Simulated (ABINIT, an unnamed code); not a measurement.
# CsCaF3 (Pm-3m): one GW calculation in two programs, part 2 of 2

Aim: repeat a many-body step on CsCaF3 (Pm-3m) in a second program.

ABINIT 10.8.3 and the unnamed code; LDA and many-body steps on it, plane waves. Known limits of the many-body steps: not at the basis limit; no spin-orbit coupling; coarse k mesh.

So far. Step 3 (Screening, 2×2×2 mesh, 81 bands, screening to 114.3 eV): Local fields lower ε∞ by 10 %. On a Γ-centred mesh this coarse the value itself is usually too large, while a short band sum pulls it down. Step 4 (ABINIT, norm-conserving, Godby-Needs plasmon pole): The gap on the mesh goes from 6.84 eV to 10.38 eV, a correction of +3.53 eV.

**6. ABINIT, norm-conserving, contour deformation**

This step: G0W0 on LDA, plane waves, norm-conserving pseudopotentials.

run.abi

```
acell 3*1.0 Angstrom
rprim 
  4.520531030000 0.000000000000 0.000000000000
  0.000000000000 4.520531030000 0.000000000000
  0.000000000000 0.000000000000 4.520531030000
ntypat 3
znucl 55 20 9
natom 5
typat 1 2 3 3 3
xred 
  0.000000000000 0.000000000000 0.000000000000
  0.500000000000 0.500000000000 0.500000000000
  0.000000000000 0.500000000000 0.500000000000
  0.500000000000 0.000000000000 0.500000000000
  0.500000000000 0.500000000000 0.000000000000
pp_dirpath "pseudos"
pseudos "Cs.upf, Ca.upf, F.upf"
ecut 36
ngkpt 2 2 2
nshiftk 1
shiftk 0 0 0
kptopt 1
chksymbreak 0
istwfk *1
occopt 1
irdwfk 1
optdriver 4
nband 81
gwcalctyp 2
ecutsigx 36
symsigma 1
nkptgw 2
kptgw 
  0.5000000000 0.5000000000 0.5000000000
  0.0000000000 0.0000000000 0.0000000000
bdgw 
  18 23
  18 23
ecuteps 4.2
irdscr 1
indata_prefix "in"
outdata_prefix "out"
tmpdata_prefix "tmp"
```

Launch:

```bash
OMP_NUM_THREADS=1 mpirun -n 4 abinit run.abi > log
```

Numbers of over 12 decimals in the logs are rounded to 6 here.

The program printed:

```text
.Version 10.8.3 of ABINIT. v10.8.2 released Aug 2026.

 Symmetries : space group Pm -3 m (#221); Bravais cP (primitive cubic)
[... echo of the input left out ...]
== DATASET  1 ==================================================================
-   mpi_nproc: 4, omp_nthreads: 1 (-1 if OMP is not activated)

--- !DatasetInfo
iteration_state: {dtset: 1, }
dimensions: {natom: 5, nkpt: 4, mband: 81, nsppol: 1, nspinor: 1, nspden: 1, mpw: 6488, }
cutoff_energies: {ecut:  36.0, pawecutdg:  -1.0, }
electrons: {nelect:   4.00000000E+01, charge:   0.00000000E+00, occopt:   1.00000000E+00, tsmear:   1.00000000E-02, }

 SIGMA: Calculation of the GW corrections

 Based on a program developped by R.W. Godby, V. Olevano, G. Onida, and L. Reining.
 Incorporated in ABINIT by V. Olevano, G.-M. Rignanese, and M. Torrent.
.Using double precision arithmetic ; gwpc =  8

[... cell and pseudopotentials left out ...]
--------------------------------------------------------------------------------

 ==== K-mesh for the wavefunctions ====
 Number of points in the irreducible wedge :     4
[... list of points left out ...]
 Together with 48 symmetry operations and time-reversal symmetry
 yields     8 points in the full Brillouin Zone.

 ==== Q-mesh for screening function ====
 Number of points in the irreducible wedge :     4
[... list of points left out ...]
 Together with 48 symmetry operations and time-reversal symmetry
 yields     8 points in the full Brillouin Zone.

 vcoul_init : cutoff-mode = AUXILIARY_FUNCTION
 q-points for optical limit:   1
     1)      0.000010    0.000020    0.000030
 setmesh: FFT mesh size selected  =    48x   48x   48
          total number of points  =       110592

 Number of electrons calculated from density =   40.0000; Expected =   40.0000
[...]
number of omega for Sigma on real axis              0
 max omega for Sigma on real axis  [eV]           0.00
 zcut for avoiding poles [eV]                     0.10

 EPSILON^-1 parameters (SCR file):
 dimension of the eps^-1 matrix on file            251
 dimension of the eps^-1 matrix used               251
 number of plane-waves for wavefunctions          6451
 number of bands                                    81
 number of q-points in IBZ                           4
 number of frequencies                              24
 number of real frequencies                         16
 number of imag frequencies                          8

 matrix elements of self-energy operator (all in [eV])

 Perturbative Calculation

--- !SelfEnergy_ee
iteration_state: {dtset: 1, }
kpoint     : [   0.500,    0.500,    0.500, ]
spin       : 1
KS_gap     :    8.824
QP_gap     :   12.416
Delta_QP_KS:    3.592
data: !SigmaeeData |
     Band     E0 <VxcDFT>   SigX SigC(E0)      Z dSigC/dE  Sig(E)    E-E0       E
       18   0.152 -21.956 -29.477   5.425   0.775  -0.290 -23.581  -1.625  -1.473
       18   0.000   0.000   0.000   0.000   0.000   0.000   0.000   0.000   0.000
       19   0.152 -21.956 -29.477   5.425   0.775  -0.290 -23.581  -1.625  -1.473
[...]
--- !SelfEnergy_ee
iteration_state: {dtset: 1, }
kpoint     : [   0.000,    0.000,    0.000, ]
spin       : 1
KS_gap     :    6.864
QP_gap     :   10.342
Delta_QP_KS:    3.478
data: !SigmaeeData |
     Band     E0 <VxcDFT>   SigX SigC(E0)      Z dSigC/dE  Sig(E)    E-E0       E
[...]
23   8.181  -8.906  -3.995  -2.737   0.873  -0.145  -7.007   1.899  10.080
       23   0.000   0.000   0.000   0.000   0.000   0.000   0.000   0.000   0.000

== END DATASET(S) ==============================================================
================================================================================

 -outvars: echo values of variables after computation  --------
           etotal      0.0000000000E+00
            nband          81
             nkpt           4
          spgroup         221
 [... the other variables as echoed above ...]

 Calculation completed.
```

Hardware: 4 MPI ranks of Arm Neoverse V1, shared host.

This step gave:

- G0W0 gap on the points computed: 10.33 eV
- starting gap on the mesh: 6.840 eV
- k of the valence top: 0.5, 0.5, 0.5
- k of the conduction bottom: 0, 0, 0
- Z at the valence top: 0.775
- Z at the conduction bottom: 0.877
- least direct G0W0 gap on the computed points: 10.34 eV

Against G0W0 in ABINIT (2×2×2 mesh, 81 bands, screening to 114.3 eV, Godby-Needs plasmon pole), the gap moves by −0.049 eV.

**7. The unnamed code, norm-conserving, Godby-Needs plasmon pole**

This step: unnamed code; G0W0 on LDA, plane waves, norm-conserving pseudopotentials.

Now the one-shot GW correction: screening in the RPA, then the self-energy of the levels asked for.

input.yaml

```yaml
crystal:
  lattice:
    - [4.52053103, 0.0, 0.0]
    - [0.0, 4.52053103, 0.0]
    - [0.0, 0.0, 4.52053103]
  atoms:
    - { symbol: Cs, position: [0.0, 0.0, 0.0] }
    - { symbol: Ca, position: [0.5, 0.5, 0.5] }
    - { symbol: F, position: [0.0, 0.5, 0.5] }
    - { symbol: F, position: [0.5, 0.0, 0.5] }
    - { symbol: F, position: [0.5, 0.5, 0.0] }
kpoints:
  mp_grid: { grid: [2, 2, 2] }
hamiltonian:
  xc: lda
  pseudopotentials: { kind: nc, accuracy: standard }
scf:
  occupations: { method: fixed }
gw:
  n_empty_bands: 61
  ecut_chi: 114.29
  qp_bands: [v2, c2]
  qp_kpoints: [[0.5, 0.5, 0.5], [0.0, 0.0, 0.0]]
  screening: { model: godby_needs }
  pair_densities: pseudo
  plasmon_pole_fit_frequency: 24.4345
basis:
  ecutwfc: 979.61
```

Launch:

```bash
dft run input.yaml --threads 4 --pin off --max-ram 7372MiB --backend cpu --events-out ev --progress --plain --runs-dir out
```

The program printed:

```text
Warning: basis.ecutwfc = 979.61 eV is below the records' recommended 1142.878222 eV, and the density's cutoff is lower with it unless basis.ecutrho_ratio is high enough to keep the records' density cutoff: compare with a run at a higher cutoff
Engine: dft, aarch64-unknown-linux-gnu
Pseudopotentials: kind: nc
Pseudopotential: Cs, nc, valence charge 9, recommended cutoff 653.07327 eV (normal), Cs.nc.paw (PseudoDojo's, or run here from an input of PseudoDojo's; its table is named by hamiltonian.pseudopotentials.accuracy)
Pseudopotential: Ca, nc, valence charge 10, recommended cutoff 979.609905 eV (normal), Ca.nc.paw (PseudoDojo's, or run here from an input of PseudoDojo's; its table is named by hamiltonian.pseudopotentials.accuracy)
Pseudopotential: F, nc, valence charge 7, recommended cutoff 1142.878222 eV (normal), F.nc.paw (PseudoDojo's, or run here from an input of PseudoDojo's; its table is named by hamiltonian.pseudopotentials.accuracy)
Functional definition: SPW92
  exchange = slater_x
  correlation = pw_c
Crystal: 5 atoms, lattice volume = 92.378 Å³
Basis set: ecut = 979.61 eV, 6451 PW (Γ)
Bands: 25, of which v1, the nominal top of the filled ones, is band 20 counted from 1 (19 counted from 0)
Symmetry: 48 space group operations
Space group: Pm-3m (ITA 221), of the structure as read, at distance tolerance 4.5e-5 Å
k-points: 4 of 8
Non-local potential: Cs, projectors of the file, l = 0: 2, l = 1: 2, l = 2: 2, l = 3: 2
Non-local potential: Ca, projectors of the file, l = 0: 2, l = 1: 2, l = 2: 2
Non-local potential: F, projectors of the file, l = 0: 2, l = 1: 2, l = 2: 1
Initial density: superposition of atomic densities (chi_scale 0.1, normalization cell, long waves kept (reshape's long-wave potential 0.00 eV rms))
Initial wavefunctions: pseudopotential atomic-orbital guess
Functional: x = slater, c = lda
SCF iter   1: F=—  HF=-3713.747919 eV  |F-HF|=—  |Δ(HF+E_count)|=         —  Δρ=1.73e-1  dr2=2.48e1  ethr=3.10e-3  ⟨swp⟩=8.5  Hψ=578  notcnv=0  defer=10
preconditioner: auto → Resta (q_TF=auto, 2.373 Å⁻¹)  ε∞=3.6  [insulator: Δε(μ)=3.221 eV  Ē_g=14.664 eV  n_scr=18 (ndim 8)  ℏωp=23.8 eV  f_vac=0.000  ε∞_Penn≈3.6]
SCF iter   2: F=—  HF=-3707.858006 eV  |F-HF|=—  |Δ(HF+E_count)|=    5.89e0  Δρ=6.34e-2  dr2=2.21e0  ethr=3.10e-3  ⟨swp⟩=5.0  Hψ=330  notcnv=0  defer=7
SCF iter   3: F=—  HF=-3707.223237 eV  |F-HF|=—  |Δ(HF+E_count)|=   6.35e-1  Δρ=1.69e-2  dr2=3.57e-1  ethr=3.10e-3  ⟨swp⟩=3.0  Hψ=188  notcnv=0  defer=7
SCF iter   4: F=—  HF=-3707.076841 eV  |F-HF|=—  |Δ(HF+E_count)|=   1.46e-1  Δρ=5.15e-3  dr2=3.01e-2  ethr=8.92e-4  ⟨swp⟩=4.0  Hψ=203  notcnv=0  defer=10
SCF iter   5: F=—  HF=-3707.069011 eV  |F-HF|=—  |Δ(HF+E_count)|=   7.83e-3  Δρ=1.04e-3  dr2=6.30e-4  ethr=7.53e-5  ⟨swp⟩=4.2  Hψ=212  notcnv=0  defer=11
SCF iter   6: F=—  HF=-3707.069058 eV  |F-HF|=—  |Δ(HF+E_count)|=   4.76e-5  Δρ=1.51e-4  dr2=1.11e-5  ethr=1.58e-6  ⟨swp⟩=2.2  Hψ=188  notcnv=0  defer=11
SCF iter   7: F=—  HF=-3707.069059 eV  |F-HF|=—  |Δ(HF+E_count)|=   9.05e-7  Δρ=4.34e-5  dr2=1.98e-6  ethr=2.77e-8  ⟨swp⟩=2.0  Hψ=176  notcnv=0  defer=10
SCF iter   8: F=-3707.069059 eV  HF=-3707.069059 eV  |F-HF|=3.34e-8  |Δ(HF+E_count)|=   2.91e-7  Δρ=8.93e-6  dr2=6.39e-8  ethr=2.50e-10  ⟨swp⟩=15.5  Hψ=767  notcnv=0
SCF 1 converged in 8 iterations: F = -3707.069059 eV  dr2 = 6.39e-8
NSCF: frozen V_eff on 4 k-points
G₀W₀ screening: q 1/4
[... further progress lines ...]
SCF converged after 8 iterations
Free energy (F): -3707.069059 eV
Harris-Foulkes:  -3707.069059 eV  (|F-HF|=3.34e-8)
Internal energy: -3707.069059 eV  (E = F + TS)
E sigma→0 (E₀):  -3707.069059 eV
Fermi energy:    2.308183 eV
--- Per-component energies (eV) ---
  E_band       = -259.350313
  E_kinetic    = 1819.939207
  E_local      = -3294.971829  (includes V_loc(G=0)·N_el)
  E_nonlocal   = -43.017582
  E_hartree    = 1039.548333
  E_xc         = -828.810376
  E_vxc        = -820.384300  (∫ρ·V_xc dr)
  E_ewald      = -2399.756811
  E_smearing   = -0.000000  (= −TS)
  E_closure    = -0.000000  (closes the sum)
  Σ components = -3707.069059   (vs F -3707.069059, Δ=0.00e0)
--- Band table (eV) ---
  k-point 0: bands = [... 16 lower, 1.9154, 2.2844, 2.2844, 2.2844, 9.1365, 10.3266, 10.3266, 10.6810, ... 1 higher]
  k-point 1: bands = [... 16 lower, 1.9171, 1.9171, 2.0528, 2.0528, 10.8359, 11.1106, 11.3242, 11.7533, ... 1 higher]
  k-point 2: bands = [... 16 lower, 1.7948, 2.1338, 2.1338, 2.2980, 10.9441, 11.2729, 11.2729, 11.4523, ... 1 higher]
  k-point 3: bands = [... 16 lower, 1.8448, 2.3082, 2.3082, 2.3082, 11.1213, 11.1213, 11.1213, 12.2973, ... 1 higher]
--- G₀W₀: ω_p = 24.4345 eV, 8 q-points, 61 empty bands' worth ---
  eigenvalues of the whole cell's RPA ε∞ on this k-mesh (on a slab, of 1 + 4πα/V) = 2.3863, 2.3863, 2.3863; static W/v taken at q = 0 is 0.419052
  GN-PPA: 101382/553481 pairs with Re ω̃² < 0 across q-mesh
    ik  band        ε_KS         Σx   Σc(E_QP)       V_xc       Z   E_QP_lin       E_QP  E_QP is
     0    19      2.2844   -29.5115     5.9013   -21.7511  0.7951     0.3980     0.4253  root
     0    20      2.2844   -29.5115     5.9013   -21.7511  0.7951     0.3980     0.4253  root
     0    21      9.1365    -4.5207    -3.2303    -9.4897  0.8792    10.8883    10.8752  root
     0    22     10.3266    -4.0030    -3.1369    -8.9172  0.8774    12.1179    12.1040  root
     3    19      2.3082   -29.9271     6.1121   -21.9497  0.7913     0.4143     0.4429  root
     3    20      2.3082   -29.9271     6.1121   -21.9497  0.7913     0.4143     0.4429  root
     3    21     11.1213    -4.4871    -3.2085    -9.5407  0.8750    12.9815    12.9664  root
     3    22     11.1213    -4.4871    -3.2085    -9.5407  0.8750    12.9815    12.9664  root
```

Run time: 3.1 s. Hardware: 4 threads; peak memory 0.52 GiB.

The column dr2 measures how far the density is from self-consistency, as an energy; F and HF (Harris–Foulkes) agree once it is small.

Numbers from this step:

```
G0W0 gap on the points computed : 10.43 eV
starting gap on the mesh        : 6.828 eV
Z at the valence top            : 0.7913
Z at the conduction bottom      : 0.8792
k of the valence top            : -0.5, -0.5, -0.5
k of the conduction bottom      : 0, 0, 0
gap by the linearised equation  : 10.47 eV
```

Against G0W0 in ABINIT (2×2×2 mesh, 81 bands, screening to 114.3 eV, Godby-Needs plasmon pole), the gap moves by +0.057 eV.

**8. The unnamed code, PAW, contour deformation**

This step: G0W0 on LDA, plane waves, PAW.

input.yaml, the sections that differ from step 7:

```yaml
hamiltonian:
  xc: lda
gw:
  n_empty_bands: 61
  ecut_chi: 114.29
  qp_bands: [v2, c2]
  qp_kpoints: [[0.5, 0.5, 0.5], [0.0, 0.0, 0.0]]
  screening: { model: contour_deformation }
# crystal, kpoints, scf: as in step 7
# basis: removed
```

The program printed:

```text
[...]
Crystal: 5 atoms, lattice volume = 92.378 Å³
Basis set: ecut = 420 eV, 1839 PW (Γ)
Bands: 25, of which v1, the nominal top of the filled ones, is band 20 counted from 1 (19 counted from 0)
Symmetry: 48 space group operations
[...]
k-points: 4 of 8
[...]
SCF iter   1: F=—  HF=-9668.004860 eV  |F-HF|=—  |Δ(HF+E_count)|=         —  Δρ=1.58e-2  dr2=1.71e-1  ethr=1.77e-3  ⟨swp⟩=5.0  Hψ=412  notcnv=0  defer=8
[...]
SCF iter   6: F=-9667.958447 eV  HF=-9667.958447 eV  |F-HF|=3.27e-9  |Δ(HF+E_count)|=   5.81e-7  Δρ=4.66e-6  dr2=2.14e-8  ethr=2.50e-10  ⟨swp⟩=10.2  Hψ=464  notcnv=0
SCF 1 converged in 6 iterations: F = -9667.958447 eV  dr2 = 2.14e-8
[...]
NSCF: frozen V_eff on 4 k-points
G₀W₀ screening: q 1/4
[... further progress lines ...]
SCF converged after 6 iterations
Free energy (F): -9667.958447 eV
[...]
Internal energy: -9667.958447 eV  (E = F + TS)
E sigma→0 (E₀):  -9667.958447 eV
Fermi energy:    2.251520 eV
[...]
--- Band table (eV) ---
  k-point 0: bands = [... 16 lower, 1.8568, 2.2311, 2.2311, 2.2311, 9.0672, 10.2521, 10.2521, 10.6115, ... 1 higher]
  k-point 1: bands = [... 16 lower, 1.8592, 1.8592, 2.0011, 2.0011, 10.7674, 11.0430, 11.2519, 11.6894, ... 1 higher]
  k-point 2: bands = [... 16 lower, 1.7464, 2.0771, 2.0771, 2.2420, 10.8744, 11.2077, 11.2077, 11.3897, ... 1 higher]
  k-point 3: bands = [... 16 lower, 1.7865, 2.2515, 2.2515, 2.2515, 11.0470, 11.0470, 11.0470, 12.2359, ... 1 higher]
--- G₀W₀: contour deformation, 5 samples at zero and on the imaginary axis and 1 off it, 8 q-points, 61 empty bands' worth ---
[...]
0    19      2.2311   -30.9620     5.9697   -23.5007  0.7762     0.7124     0.7396  root
     0    20      2.2311   -30.9620     5.9697   -23.5007  0.7762     0.7124     0.7396  root
     0    21      9.0672    -5.8839    -3.2461   -11.0368  0.8718    10.9984    10.9740  root
     0    22     10.2521    -4.7835    -3.1428    -9.8674  0.8706    12.2196    12.1933  root
     3    19      2.2515   -31.1351     6.1811   -23.4433  0.7710     0.7119     0.7408  root
     3    20      2.2515   -31.1351     6.1811   -23.4433  0.7710     0.7119     0.7408  root
     3    21     11.0470    -5.4825    -3.2075   -10.7264  0.8681    13.1131    13.0834  root
     3    22     11.0470    -5.4825    -3.2075   -10.7264  0.8681    13.1131    13.0834  root
```

It took 1.8 s on 4 threads; peak memory 0.36 GiB.

This step gave:

```
G0W0 gap on the points computed : 10.23 eV
starting gap on the mesh        : 6.816 eV
Z at the valence top            : 0.7710
Z at the conduction bottom      : 0.8718
k of the valence top            : -0.5, -0.5, -0.5
k of the conduction bottom      : 0, 0, 0
gap by the linearised equation  : 10.29 eV
```

Against G0W0 in ABINIT (2×2×2 mesh, 81 bands, screening to 114.3 eV, contour deformation), the gap moves by −0.093 eV.

**9. The unnamed code, norm-conserving, contour deformation**

This step: G0W0 on LDA, plane waves, norm-conserving pseudopotentials.

input.yaml: that of step 8 with these lines changed.

```diff
@@ -15,2 +15,3 @@
   xc: lda
+  pseudopotentials: { kind: nc, accuracy: standard }
 scf:
@@ -23 +24,4 @@
   screening: { model: contour_deformation }
+  pair_densities: pseudo
+basis:
+  ecutwfc: 979.61
```

The program printed:

```text
[...]
Crystal: 5 atoms, lattice volume = 92.378 Å³
Basis set: ecut = 979.61 eV, 6451 PW (Γ)
Bands: 25, of which v1, the nominal top of the filled ones, is band 20 counted from 1 (19 counted from 0)
Symmetry: 48 space group operations
[...]
k-points: 4 of 8
[...]
0    21      9.1365    -4.5207    -3.2400    -9.4897  0.8718    10.8850    10.8654  root
     0    22     10.3266    -4.0030    -3.1483    -8.9172  0.8690    12.1139    12.0925  root
     3    19      2.3082   -29.9271     6.1609   -21.9497  0.7742     0.4489     0.4917  root
     3    20      2.3082   -29.9271     6.1609   -21.9497  0.7742     0.4489     0.4917  root
     3    21     11.1213    -4.4871    -3.2250    -9.5407  0.8663    12.9734    12.9498  root
     3    22     11.1213    -4.4871    -3.2250    -9.5407  0.8663    12.9734    12.9498  root
[key lines of the parts left out:]
SCF converged after 8 iterations
Free energy (F): -3707.069059 eV
Fermi energy:    2.308183 eV
```

Elapsed: 3.2 s, on 4 threads; peak memory 0.52 GiB.

This step gave:

| Item | Value |
| --- | --- |
| G0W0 gap on the points computed | 10.37 eV |
| starting gap on the mesh | 6.828 eV |
| k of the valence top | -0.5, -0.5, -0.5 |
| k of the conduction bottom | 0, 0, 0 |
| gap by the linearised equation | 10.44 eV |

Against G0W0 in ABINIT (2×2×2 mesh, 81 bands, screening to 114.3 eV, contour deformation), the gap moves by +0.048 eV.

**10. Side by side**

Times are wall times on the hardware named with each run, good to a factor of about two.

| run | mesh | bands | screening cutoff (eV) | DFT gap (eV) | gap on the mesh (eV) | direct (eV) | ε∞ used | time |
| --- | --- | --- | --- | --- | --- | --- | --- | --- |
| ABINIT, norm-conserving, Godby-Needs plasmon pole | 2×2×2 | 81 | 114.3 | 6.840 | 10.375 | 10.389 | 2.39 | - |
| ABINIT, norm-conserving, contour deformation | 2×2×2 | 81 | 114.3 | 6.840 | 10.326 | 10.343 | 2.40 | - |
| unnamed code, norm-conserving, Godby-Needs plasmon pole | 2×2×2 | 81 | 114.29 | 6.828 | 10.432 | - | 2.39 | 3.1 s |
| unnamed code, PAW, contour deformation | 2×2×2 | 81 | 114.29 | 6.816 | 10.233 | - | 2.39 | 1.8 s |
| unnamed code, norm-conserving, contour deformation | 2×2×2 | 81 | 114.29 | 6.828 | 10.374 | - | 2.39 | 3.2 s |

**11. Outcome**

```json
{"ABINIT, norm-conserving, Godby-Needs plasmon pole": "10.375 eV", "ABINIT, norm-conserving, contour deformation": "10.326 eV", "unnamed code, norm-conserving, Godby-Needs plasmon pole": "10.432 eV", "unnamed code, PAW, contour deformation": "10.233 eV", "unnamed code, norm-conserving, contour deformation": "10.374 eV", "known limits": "not at the basis limit; no spin-orbit coupling; coarse k mesh"}
```

unnamed code, norm-conserving, Godby-Needs plasmon pole lies +0.057 eV from ABINIT, norm-conserving, Godby-Needs plasmon pole; the starts differ by −0.012 eV and the shifts by +0.069 eV. The unnamed code solves the quasiparticle equation for its root while ABINIT linearises it; linearised, the unnamed code gives 10.474 eV, +0.099 eV from ABINIT. The unnamed code, PAW, contour deformation lies −0.093 eV from ABINIT, norm-conserving, contour deformation; the starts differ by −0.025 eV and the shifts by −0.068 eV. The unnamed code solves the quasiparticle equation for its root while ABINIT linearises it; linearised, the unnamed code gives 10.287 eV, −0.040 eV from ABINIT. The unnamed code, norm-conserving, contour deformation lies +0.048 eV from ABINIT, norm-conserving, contour deformation; the starts differ by −0.012 eV and the shifts by +0.060 eV. The unnamed code solves the quasiparticle equation for its root while ABINIT linearises it; linearised, the unnamed code gives 10.436 eV, +0.110 eV from ABINIT. Rows with PAW differ in potentials and in the treatment of core-valence exchange; only pairs with norm-conserving files and the same frequency model test the programs themselves. The unnamed code builds its density on the GW mesh itself and its time holds the whole chain; ABINIT read a density from a denser mesh. Bands and cutoff are finite, so the gap is not at the basis limit. The miss can reach some tenths of an eV and take either sign; the mesh is an error of its own. In the G0W0 runs levels were corrected at 2 k points alone, so a gap called «on the mesh» is the least over those, and an edge elsewhere would be missed. The 2×2×2 mesh is coarse for this cell (its supercell is 9 Å along the shortest edge). The RPA ε∞ on it, from the LDA start, is 2.39; such meshes misread the long-range screening, most where the gap is narrow. This is the ideal cubic cell; many perovskites, halides above all, are cubic only on average, and local tilts or off-centring can widen the gap. The many-body steps are scalar-relativistic: spin-orbit coupling is not in them.

[Paths, hosts, dates, memory and timing lines, banners, echoed tables and standing remarks are left out of the program output.]

[Logs are printed without paths, hosts, clocks, repeated set-up lines and the standing remarks that a program may print on its own settings, such as how far it seeks lower states.]

[Runs of the session that timed out or met a known fault of the program may be left out.]

[Hosts, paths, dates, database ids (printed as entryN), source tags and the programs' standing remarks are cut or masked in the printed files.]

[G0W0 gaps are taken among the corrected bands and points alone; a level outside them can change the order at an edge.]

[Where the unnamed code stands beside ABINIT at settings called matched, ABINIT's density can come from a denser mesh and the files from another edition; pairs whose starting gaps differed by over 0.03 eV were left out, so agreement reads better than it is.]
